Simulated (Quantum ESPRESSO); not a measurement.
# KI: electronic free energy of the static lattice less the lowest against volume, fitted and tested on a withheld row

System: KI, 1 K and 1 I in the cell, space group Fm-3m. From the study “KI (Fm-3m): phonon deformation potentials, worked out”.

Method: DFT LDA, scalar-relativistic, plane waves, PseudoDojo norm-conserving pseudopotentials (Quantum ESPRESSO 7.5). Settings shared by all rows: cutoff 79 Ry, 8×8×8 k-mesh, fixed occupations, SCF threshold 1.00e-12 Ry.

Each row is one run; the cell is scaled evenly and the fractional positions agree within 0.0002.

Computed values, one withheld (times on 4 MPI ranks of Arm Neoverse V2, shared host):

| volume (Å³/atom) | electronic free energy of the static lattice less the lowest (meV/atom) | time |
| --- | --- | --- |
| 37.23 | 8.051 | 12 s |
| 38.418 | ? | 12 s |
| 39.606 | 0.000 | 13 s |
| 40.794 | 1.678 | 13 s |
| 41.982 | 6.339 | 14 s |

What electronic free energy of the static lattice less the lowest should the row at volume = 38.418 Å³/atom hold? Fit a suitable law to the other rows.

**Law.** Energy against volume follows the Birch–Murnaghan form, which is a polynomial in the Eulerian strain: second order (which fixes B′ at 4), a parabola in t = (V/39.606)^(−2/3) − 1. In symbols, E = c0 + c1 t + c2 t², with electronic free energy of the static lattice less the lowest in meV/atom.

**Fit.** Least squares on 4 rows gives c0 = 0.020601, c1 = 3.32397 and c2 = 4448.76.

| volume (Å³/atom) | t | computed | fit | computed − fit |
| --- | --- | --- | --- | --- |
| 37.23 | 0.042106 | 8.051 | 8.0479 | 0.0031 |
| 39.606 | 0 | 0.000 | 0.0206 | -0.0206 |
| 40.794 | -0.01951 | 1.678 | 1.6491 | 0.0289 |
| 41.982 | -0.038096 | 6.339 | 6.3503 | -0.0113 |

The slope vanishes at t = -3.74e-4, so the minimum lies at V = 39.606 × (1 + t)^(−3/2) = 39.63 Å³/atom. There B = V d²E/dV² = (4/9)(1 + t)² (d²E/dt²) / V = 16 GPa.

**Prediction.** At volume = 38.418 Å³/atom, t = 0.020511, so the law predicts 1.9603 meV/atom. The computed value is 1.891 meV/atom, 0.0693 below the prediction. The row lies between fitted rows, so this is an interpolation.

[Hosts, paths, dates, database ids (printed as entryN), source tags and the programs' standing remarks are cut or masked in the printed files.]
